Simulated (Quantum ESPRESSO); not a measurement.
# The (211) face of bcc Li (8-atom slab): surface electronic structure, part 8 of 8

Wanted: the bands by layer, the work function or ionisation potential, and valence spectra of the (211) face of bcc Li (8-atom slab).

Quantum ESPRESSO 7.5; DFT, PBE, plane waves, ultrasoft GBRV pseudopotentials, scalar-relativistic.

So far, work function, upper face (eV): step 7 (planar potential and vacuum level) 2.92.

## (11) Constant-energy maps

The bands are solved at chosen points on the fixed potential, and their plane-wave coefficients give each state's share by layer.

Input file bands.in:

```
&control
  calculation = 'bands'
  prefix = 'pes'
  outdir = './tmp'
  pseudo_dir = './pp'
  verbosity = 'high'
/
&system
  ibrav = 0
  nat = 8
  ntyp = 1
  ecutwfc = 40.0
  ecutrho = 200.0
  occupations = 'smearing'
  nbnd = 20
  smearing = 'fd'
  degauss = 0.00367
/
&electrons
  conv_thr = 8e-09
  mixing_beta = 0.3
  electron_maxstep = 120
  mixing_mode = 'local-TF'
  diago_full_acc = .true.
/
ATOMIC_SPECIES
Li 6.9400 li_pbe_v1.4.uspp.F.UPF
CELL_PARAMETERS angstrom
 5.819515750 0.000000000 0.000000000
 -7.406654820 2.591791170 0.000000000
 0.000000000 0.000000000 26.028662940
ATOMIC_POSITIONS crystal
Li 0.762886820 0.762889470 0.689159240
Li 0.403102200 0.903098450 0.636740850
Li 0.084060890 0.084060270 0.584761390
Li 0.750000000 0.250000000 0.527520930
Li 0.416666670 0.416666670 0.472479070
Li 0.082605780 0.582606400 0.415238610
Li 0.763564470 0.763568220 0.363259150
Li 0.403779850 0.903777200 0.310840760
K_POINTS crystal
313
 0.12258310 -0.44669090 0.00000000 1
 0.27903450 0.35418910 0.00000000 1
 0.43548590 0.15506920 0.00000000 1
 -0.40806270 -0.04405070 0.00000000 1
 -0.25161130 -0.24317070 0.00000000 1
 -0.09515990 -0.44229060 0.00000000 1
 ! [... 305 more points ...]
 -0.15645140 0.19911990 0.00000000 1
 0.00000000 0.00000000 0.00000000 1
```

The run is started by

```console
> OMP_NUM_THREADS=1 mpirun -n 8 pw.x -nk 8 -in bands.in > bands.out
```

The log of the run:

```text
[banner, memory and clock lines left out]
Program PWSCF v.7.5 starts

          URL

     Atomic positions and unit cell read from directory:
     ./tmp/pes.save/

     Message from routine setup:
     using ibrav=0 with symmetry is DISCOURAGED, use correct ibrav instead

     G-vector sticks info

     bravais-lattice index     =            0
     lattice parameter (alat)  =      10.9973  a.u.
     unit-cell volume          =    2649.3255 (a.u.)^3
     number of atoms/cell      =            8
     number of atomic types    =            1
     number of electrons       =        24.00
     number of Kohn-Sham states=           20
     kinetic-energy cutoff     =      40.0000  Ry
     charge density cutoff     =     200.0000  Ry
     Exchange-correlation=  SLA  PW   PBX  PBC
                           (   1   4   3   4   0   0   0)

     celldm(1)=  10.997291  celldm(2)=   0.000000  celldm(3)=   0.000000
     celldm(4)=   0.000000  celldm(5)=   0.000000  celldm(6)=   0.000000

     crystal axes: (cart. coord. in units of alat)
               a(1) = (   1.000000   0.000000   0.000000 )
               a(2) = (  -1.272727   0.445362   0.000000 )
               a(3) = (   0.000000   0.000000   4.472651 )

     reciprocal axes: (cart. coord. in units 2 pi/alat)
               b(1) = (  1.000000  2.857736 -0.000000 )
               b(2) = (  0.000000  2.245364  0.000000 )
               b(3) = (  0.000000 -0.000000  0.223581 )

     PseudoPot. # 1 for Li read from file:
     ./pp/li_pbe_v1.4.uspp.F.UPF
     Pseudo is Ultrasoft, Zval =  3.0
     Generated by new atomic code, or converted to UPF format
     Using radial grid of  751 points,  5 beta functions with:
                l(1) =   0
                l(2) =   0
                l(3) =   0
                l(4) =   1
                l(5) =   1
     Q(r) pseudized with 10 coefficients,  rinner =    1.150   1.150   1.150

     atomic species   valence    mass     pseudopotential
     Li                3.00     6.94000     Li( 1.00)

      2 Sym. Ops., with inversion, found ( 1 have fractional translation)

                                    s                        frac. trans.

      isym =  1     identity

 cryst.   s( 1) = (     1          0          0      )
                  (     0          1          0      )
                  (     0          0          1      )

 cart.    s( 1) = (  1.0000000  0.0000000  0.0000000 )
                  (  0.0000000  1.0000000  0.0000000 )
                  (  0.0000000  0.0000000  1.0000000 )

      isym =  2     inversion

 cryst.   s( 2) = (    -1          0          0      )    f =( -0.1666667 )
                  (     0         -1          0      )       (  0.3333333 )
                  (     0          0         -1      )       (  0.0000000 )

 cart.    s( 2) = ( -1.0000000 -0.0000000  0.0000000 )    f =( -0.5909090 )
                  (  0.0000000 -1.0000000  0.0000000 )       (  0.1484540 )
                  (  0.0000000  0.0000000 -1.0000000 )       (  0.0000000 )

   Cartesian axes

     site n.     atom                  positions (alat units)
         1        Li     tau(   1) = (  -0.2080632   0.3397620   3.0823688  )
         2        Li     tau(   2) = (  -0.7462956   0.4022057   2.8479196  )
         3        Li     tau(   3) = (  -0.0229249   0.0374372   2.6154336  )
         4        Li     tau(   4) = (   0.4318183   0.1113405   2.3594170  )
         5        Li     tau(   5) = (  -0.1136363   0.1855675   2.1132340  )
         6        Li     tau(   6) = (  -0.6588931   0.2594708   1.8572174  )
         7        Li     tau(   7) = (  -0.2082494   0.3400643   1.6247314  )
         8        Li     tau(   8) = (  -0.7464818   0.4025080   1.3902822  )

   Crystallographic axes

     site n.     atom                  positions (cryst. coord.)
         1        Li     tau(   1) = (  0.7628868  0.7628895  0.6891592  )
         2        Li     tau(   2) = (  0.4031022  0.9030984  0.6367409  )
         3        Li     tau(   3) = (  0.0840609  0.0840603  0.5847614  )
         4        Li     tau(   4) = (  0.7500000  0.2500000  0.5275209  )
         5        Li     tau(   5) = (  0.4166667  0.4166667  0.4724791  )
         6        Li     tau(   6) = (  0.0826058  0.5826064  0.4152386  )
         7        Li     tau(   7) = (  0.7635645  0.7635682  0.3632591  )
         8        Li     tau(   8) = (  0.4037798  0.9037772  0.3108408  )

     number of k points=   313  Fermi-Dirac smearing, width (Ry)=  0.0037
                       cart. coord. in units 2pi/alat
        k(    1) = (   0.1225831  -0.6526737   0.0000000), wk =   0.0063898
        k(    2) = (   0.2790345   1.5926905   0.0000000), wk =   0.0063898
        k(    3) = (   0.4354859   1.5926906   0.0000000), wk =   0.0063898
        k(    4) = (  -0.4080627  -1.2650453   0.0000000), wk =   0.0063898
        k(    5) = (  -0.2516113  -1.2650455   0.0000000), wk =   0.0063898
        k(    6) = (  -0.0951599  -1.2650455   0.0000000), wk =   0.0063898
        k(    7) = (   0.0612915   0.9803188   0.0000000), wk =   0.0063898
        k(    8) = (   0.2177429   0.9803189   0.0000000), wk =   0.0063898
        k(    9) = (   0.3741944   0.9803192   0.0000000), wk =   0.0063898
        k(   10) = (  -0.4693542  -1.8774169   0.0000000), wk =   0.0063898
        k(   11) = (  -0.3129028  -1.8774169   0.0000000), wk =   0.0063898
        k(   12) = (  -0.1564514   0.3679476   0.0000000), wk =   0.0063898
        k(   13) = (   0.0000000   0.3679474   0.0000000), wk =   0.0063898
        k(   14) = (   0.1564514   0.3679475   0.0000000), wk =   0.0063898
        k(   15) = (   0.3129028   0.3679475   0.0000000), wk =   0.0063898
        k(   16) = (   0.4693542   0.3679473   0.0000000), wk =   0.0063898
[...]
cryst. coord.
[...]
k(  306) = (  -0.0951599   0.3938395   0.0000000), wk =   0.0063898
        k(  307) = (   0.0612915   0.1947196   0.0000000), wk =   0.0063898
        k(  308) = (   0.2177429  -0.0044003   0.0000000), wk =   0.0063898
        k(  309) = (   0.3741944  -0.2035203   0.0000000), wk =   0.0063898
        k(  310) = (  -0.4693542  -0.4026402   0.0000000), wk =   0.0063898
        k(  311) = (  -0.3129028   0.3982399   0.0000000), wk =   0.0063898
        k(  312) = (  -0.1564514   0.1991199   0.0000000), wk =   0.0063898
        k(  313) = (   0.0000000   0.0000000   0.0000000), wk =   0.0063898

     Dense  grid:   126419 G-vectors     FFT dimensions: (  54,  72, 225)

     Smooth grid:    90609 G-vectors     FFT dimensions: (  48,  60, 200)

     Dynamical RAM for                 wfc:       3.45 MB

     Dynamical RAM for     wfc (w. buffer):       3.45 MB

     Dynamical RAM for           str. fact:       1.93 MB

     Dynamical RAM for           local pot:       0.00 MB

     Dynamical RAM for          nlocal pot:      12.43 MB

     Dynamical RAM for                qrad:       0.49 MB

     Dynamical RAM for          rho,v,vnew:      25.81 MB

     Dynamical RAM for           G-vectors:       7.93 MB

     Dynamical RAM for          h,s,v(r/c):       0.07 MB

     Dynamical RAM for          <psi|beta>:       0.02 MB

     Dynamical RAM for                 psi:       6.91 MB

     Dynamical RAM for                hpsi:       6.91 MB

     Dynamical RAM for                spsi:       6.91 MB

     Dynamical RAM for      wfcinit/wfcrot:       6.92 MB

     Dynamical RAM for           addusdens:      16.16 MB

     The potential is recalculated from file :
     ./tmp/pes.save/charge-density

     negative rho (up, down):  1.781E-05 0.000E+00
     Starting wfcs are   40 randomized atomic wfcs

     Band Structure Calculation
     Davidson diagonalization with overlap

     Computing kpt #:     1  of    40 on this pool

     Computing kpt #:     2  of    40 on this pool

     Computing kpt #:     3  of    40 on this pool

     Computing kpt #:     4  of    40 on this pool

     Computing kpt #:     5  of    40 on this pool

     Computing kpt #:     6  of    40 on this pool

     Computing kpt #:     7  of    40 on this pool

     Computing kpt #:     8  of    40 on this pool

     Computing kpt #:     9  of    40 on this pool

     Computing kpt #:    10  of    40 on this pool

     Computing kpt #:    11  of    40 on this pool

     Computing kpt #:    12  of    40 on this pool

     Computing kpt #:    13  of    40 on this pool

     Computing kpt #:    14  of    40 on this pool

     Computing kpt #:    15  of    40 on this pool

     Computing kpt #:    16  of    40 on this pool

[...]
Computing kpt #:    33  of    40 on this pool

     Computing kpt #:    34  of    40 on this pool

     Computing kpt #:    35  of    40 on this pool

     Computing kpt #:    36  of    40 on this pool

     Computing kpt #:    37  of    40 on this pool

     Computing kpt #:    38  of    40 on this pool

     Computing kpt #:    39  of    40 on this pool

     Computing kpt #:    40  of    40 on this pool

     ethr =  3.33E-11,  avg # of iterations = 64.5

     End of band structure calculation

          k = 0.1226-0.6527 0.0000 ( 11316 PWs)   bands (ev):

   -48.5673 -48.5673 -47.9473 -47.9473 -47.8539 -47.8492 -47.7835 -47.7834
    -3.0774  -2.6482  -1.8197  -0.7946  -0.3512   0.0366   0.2948   0.8378
     1.2727   1.8912   2.2811   2.4718

          k = 0.2790 1.5927 0.0000 ( 11355 PWs)   bands (ev):

   -48.5666 -48.5666 -47.9466 -47.9466 -47.8536 -47.8482 -47.7828 -47.7827
    -2.8677  -2.4449  -1.6314  -0.6478   0.1373   0.3461   0.8181   1.3210
     1.7412   1.9117   2.2473   2.6556

          k = 0.4355 1.5927 0.0000 ( 11374 PWs)   bands (ev):

   -48.5660 -48.5660 -47.9460 -47.9460 -47.8530 -47.8477 -47.7823 -47.7821
[... further rows ...]
```

It took 7.8 min on 8 MPI ranks of Arm Neoverse V1, shared host; 62 min of CPU time.

A(k, E = +0.00 eV), top over kx and ky. Zero: Fermi level; centre [0, 0, 0]; axes [1, 0, 0], [0, 1, 0].

Ten even steps from '_' (0.11 eV⁻¹) to '@' (1.35 eV⁻¹):
```
::++--..__..==::::%%--....____....==**--**..--____
::--======++**%%--++::======..__==++..--..::__--..
++::++==**##++==++--::..--____--++==++%%**__==____
::++##::::==::____++--..==..::@@::--++==++----__::
++--::****++____--__++**--==++--______--::--..==**
%%--**----##--::__....--..==..__..::..++**----::**
++--::==--==____--::**++++**==....____====----****
..__::==++++....##++::==**==..%%--..==**::--++**::
____::__::**--++..--____--..__++..++++****..++..::
==____==--..::::--__==..::..++++**++**==..--====++
__..--++**--****--==____..::--##::::--____..::++**
..::@@::==--==**..**..::++##--::====--__::..__..--
--**--______++==..--==##++##==--..==++______--**--
--..__..::__--====::--##++::..**..**==--==::@@::..
**++::..____--::::##--::..____==--****--**++--..__
++====--..==**++**++++..::..==__--::::..--==____==
::..++..****++++..++__..--____--..++--**::__::____
::**++--::**==..--%%..==**==::++##....++++==::__..
****----====____....==**++++**::--____==--==::--++
**::----**++..::..__..==..--....__::--##----**--%%
**==..--::--______--++==--**++__--____++****::--++
::__----++==++--::@@::..==..--++____::==::::##++::
____==__**%%++==++--____--..::--++==++##**==++::++
..--__::..--..++==__..======::++--%%**++======--::
____--..**--**==....____....--%%::::==..__..--++::
```
Columns: kx (Å⁻¹) from -2.03 to 2.03; rows upwards: ky (Å⁻¹) from -2.03 to 2.03.

A(k, E = -0.50 eV), top over kx and ky. Zero: Fermi level; centre [0, 0, 0]; axes [1, 0, 0], [0, 1, 0].

Values in eV⁻¹, 12 rows by 16 columns, each cell a mean:
```
0.76 0.49 0.45 0.18 0.41 0.68 0.59 0.68 0.37 0.27 0.38 0.35 0.15 0.33 0.32 0.33
0.57 0.51 0.74 0.33 0.20 0.52 0.61 0.85 0.63 0.35 0.44 0.27 0.48 0.56 0.34 0.31
0.34 0.61 0.49 0.58 0.33 0.27 0.38 0.24 0.18 0.45 0.28 0.32 0.51 0.45 0.70 0.34
0.27 0.36 0.50 0.76 0.52 0.40 0.48 0.27 0.62 0.53 0.45 0.27 0.35 0.70 0.45 0.55
0.29 0.37 0.43 0.23 0.29 0.37 0.34 0.26 0.59 0.64 0.63 0.35 0.20 0.57 0.45 0.58
0.40 0.39 0.43 0.29 0.50 0.59 0.43 0.21 0.32 0.63 0.56 0.54 0.29 0.26 0.41 0.40
0.40 0.41 0.26 0.29 0.54 0.56 0.63 0.32 0.21 0.43 0.59 0.50 0.29 0.43 0.39 0.40
0.58 0.45 0.57 0.20 0.35 0.63 0.64 0.59 0.26 0.34 0.37 0.29 0.23 0.43 0.37 0.29
0.55 0.45 0.70 0.35 0.27 0.45 0.53 0.62 0.27 0.48 0.40 0.52 0.76 0.50 0.36 0.27
0.34 0.70 0.45 0.51 0.32 0.28 0.45 0.18 0.24 0.38 0.27 0.33 0.58 0.49 0.61 0.34
0.31 0.34 0.56 0.48 0.27 0.44 0.35 0.63 0.85 0.61 0.52 0.20 0.33 0.74 0.51 0.57
0.33 0.32 0.33 0.15 0.35 0.38 0.27 0.37 0.68 0.59 0.68 0.41 0.18 0.45 0.49 0.76
```
Columns: kx (Å⁻¹) from -2.03 to 2.03; rows upwards: ky (Å⁻¹) from -2.03 to 2.03.

In the map at +0.00 eV the intensity peaks 1.60 Å⁻¹ from the map's centre (the map runs past the first zone), and 64 % of the points pass 30 % of that peak; the grid step of 0.17 Å⁻¹ is coarse against sharp contours.

## (12) Another try: self-consistent run

This step: DFT, PBE, plane waves, ultrasoft GBRV pseudopotentials, scalar-relativistic; changed: degauss = 0.1984 (Quantum ESPRESSO 7.5).

 It starts from the last accepted geometry of the run before, which hadn't met its force target.

Input file scf.in:

```
&control
  calculation = 'scf'
  prefix = 'pes'
  outdir = './tmp'
  pseudo_dir = './pp'
  tprnfor = .true.
/
&system
  ibrav = 0
  nat = 8
  ntyp = 1
  ecutwfc = 40.0
  ecutrho = 200.0
  occupations = 'smearing'
  nbnd = 20
  smearing = 'fd'
  degauss = 0.19845
/
&electrons
  conv_thr = 8e-09
  mixing_beta = 0.3
  electron_maxstep = 60
  mixing_mode = 'local-TF'
/
ATOMIC_SPECIES
Li 6.9400 li_pbe_v1.4.uspp.F.UPF
CELL_PARAMETERS angstrom
 5.819515750 0.000000000 0.000000000
 -7.406654820 2.591791170 0.000000000
 0.000000000 0.000000000 26.028662940
ATOMIC_POSITIONS crystal
Li 0.762886820 0.762889470 0.689159240
Li 0.403102200 0.903098450 0.636740850
Li 0.084060890 0.084060270 0.584761390
Li 0.750000000 0.250000000 0.527520930
Li 0.416666670 0.416666670 0.472479070
Li 0.082605780 0.582606400 0.415238610
Li 0.763564470 0.763568220 0.363259150
Li 0.403779850 0.903777200 0.310840760
K_POINTS automatic
20 20 1 0 0 0
```

The run is started by

```console
> OMP_NUM_THREADS=1 mpirun -n 8 pw.x -nk 8 -in scf.in > scf.out
```

The log of the run:

```text
[banner, memory and clock lines left out]
Program PWSCF v.7.5 starts

          URL

     Message from routine setup:
     using ibrav=0 with symmetry is DISCOURAGED, use correct ibrav instead

     G-vector sticks info

     bravais-lattice index     =            0
     lattice parameter (alat)  =      10.9973  a.u.
     unit-cell volume          =    2649.3255 (a.u.)^3
     number of atoms/cell      =            8
     number of atomic types    =            1
     number of electrons       =        24.00
     number of Kohn-Sham states=           20
     kinetic-energy cutoff     =      40.0000  Ry
     charge density cutoff     =     200.0000  Ry
     scf convergence threshold =      8.0E-09
     mixing beta               =       0.3000
     number of iterations used =            8  local-TF  mixing
     Exchange-correlation=  SLA  PW   PBX  PBC
                           (   1   4   3   4   0   0   0)

     celldm(1)=  10.997291  celldm(2)=   0.000000  celldm(3)=   0.000000
     celldm(4)=   0.000000  celldm(5)=   0.000000  celldm(6)=   0.000000

     crystal axes: (cart. coord. in units of alat)
               a(1) = (   1.000000   0.000000   0.000000 )
               a(2) = (  -1.272727   0.445362   0.000000 )
               a(3) = (   0.000000   0.000000   4.472651 )

     reciprocal axes: (cart. coord. in units 2 pi/alat)
               b(1) = (  1.000000  2.857736 -0.000000 )
               b(2) = (  0.000000  2.245364  0.000000 )
               b(3) = (  0.000000 -0.000000  0.223581 )

     PseudoPot. # 1 for Li read from file:
     ./pp/li_pbe_v1.4.uspp.F.UPF
     Pseudo is Ultrasoft, Zval =  3.0
     Generated by new atomic code, or converted to UPF format
     Using radial grid of  751 points,  5 beta functions with:
                l(1) =   0
                l(2) =   0
                l(3) =   0
                l(4) =   1
                l(5) =   1
     Q(r) pseudized with 10 coefficients,  rinner =    1.150   1.150   1.150

     atomic species   valence    mass     pseudopotential
     Li                3.00     6.94000     Li( 1.00)

      2 Sym. Ops., with inversion, found ( 1 have fractional translation)

   Cartesian axes

     site n.     atom                  positions (alat units)
         1        Li     tau(   1) = (  -0.2080632   0.3397620   3.0823688  )
         2        Li     tau(   2) = (  -0.7462956   0.4022057   2.8479196  )
         3        Li     tau(   3) = (  -0.0229249   0.0374372   2.6154336  )
[...]
7        Li     tau(   7) = (  -0.2082494   0.3400643   1.6247314  )
         8        Li     tau(   8) = (  -0.7464818   0.4025080   1.3902822  )

     number of k points=   202  Fermi-Dirac smearing, width (Ry)=  0.1984

     Number of k-points >= 100: set verbosity='high' to print them.

     Dense  grid:   126419 G-vectors     FFT dimensions: (  54,  72, 225)

     Smooth grid:    90609 G-vectors     FFT dimensions: (  48,  60, 200)

     Initial potential from superposition of free atoms

     starting charge      20.3941, renormalised to      24.0000

     negative rho (up, down):  1.844E-04 0.000E+00
     Starting wfcs are   40 randomized atomic wfcs

     per-process dynamical memory:   217.4 Mb

     Self-consistent Calculation

     iteration #  1     ecut=    40.00 Ry     beta= 0.30
     Davidson diagonalization with overlap
     ethr =  1.00E-02,  avg # of iterations =  3.5

     negative rho (up, down):  1.693E-02 0.000E+00

     total energy              =    -118.25548409 Ry
     estimated scf accuracy    <       1.41376793 Ry

     iteration #  2     ecut=    40.00 Ry     beta= 0.30
     Davidson diagonalization with overlap
     ethr =  5.89E-03,  avg # of iterations =  1.1

     negative rho (up, down):  8.908E-02 0.000E+00

     total energy              =    -117.63229839 Ry
     estimated scf accuracy    <       0.93193288 Ry

     iteration #  3     ecut=    40.00 Ry     beta= 0.30
     Davidson diagonalization with overlap
     ethr =  3.88E-03,  avg # of iterations =  2.5

[...]
total energy              =    -117.69261067 Ry
     estimated scf accuracy    <       0.18267781 Ry

[...]
c_bands:  1 eigenvalues not converged
[...]
c_bands:  1 eigenvalues not converged
[...]
negative rho (up, down):  5.205E-03 0.000E+00

[...]
c_bands:  1 eigenvalues not converged
[...]
ethr =  3.96E-08,  avg # of iterations =  7.1

     total energy              =    -117.67105562 Ry
     estimated scf accuracy    <       0.00000675 Ry

     iteration # 33     ecut=    40.00 Ry     beta= 0.30
     Davidson diagonalization with overlap
     ethr =  2.81E-08,  avg # of iterations =  5.6

     negative rho (up, down):  1.159E-07 0.000E+00

     total energy              =    -117.67106408 Ry
     estimated scf accuracy    <       0.00000175 Ry

     iteration # 34     ecut=    40.00 Ry     beta= 0.30
     Davidson diagonalization with overlap
```

It took 15 min on 8 MPI ranks.

Residual by cycle:

cycle, log10 residual and a bar from the least value:
```
        1        1.3 ##############################
        4        1.0 #############################
        7        1.1 #############################
       10        1.2 #############################
       13        0.9 ############################
       16        1.0 #############################
       18        1.1 #############################
       21       -0.7 ####################
       24       -1.6 ###############
       27       -2.0 #############
       30       -2.9 #########
       33       -4.6
```

The run was cut off at its time limit.

After 33 cycles the residual stands at 2.4e-5.

The fault put into the input: a smearing of electronvolts (degauss = 0.1984).

## (13) Outcome

```json
{
  "work function": "2.92 eV",
  "states held at the top": "0.07 eV at (½,0) (40 % on each face); 1.10 eV at (½,½) (43 % on each face)"
}
```

The Fermi level of the (211) face of bcc Li (8-atom slab) lies 2.92 eV below the vacuum. 2 levels of weight over 0.3 between −3.0 and 3.0 eV at the labelled points keep to the outer layers (over 36 % in the top region, under 6 % in the middle), as surface states do (in so thin a slab a quantum-well level with a node in the middle can look the same); of these the nearest to the zero is at 0.07 eV ((½,0)), an empty state that only inverse or two-photon photoemission would see. Small or evenly spaced maxima in the DOS and spectra can be ripples of the k-mesh or the slab's few quantum-well levels. The slab's own atoms span 9.8 Å, so bulk bands appear as a few quantum-well levels, and states of the two faces can mix.

[Logs are printed without paths, hosts, clocks, repeated set-up lines and the standing remarks that a program may print on its own settings, such as how far it seeks lower states.]

[Hosts, paths, dates, database ids (printed as entryN), source tags and the programs' standing remarks are cut or masked in the printed files.]

[Maps of the electrostatic potential energy from the unnamed code leave out the sawtooth potential of an applied field or a dipole correction, so their vacuum need not be flat; work functions include it.]
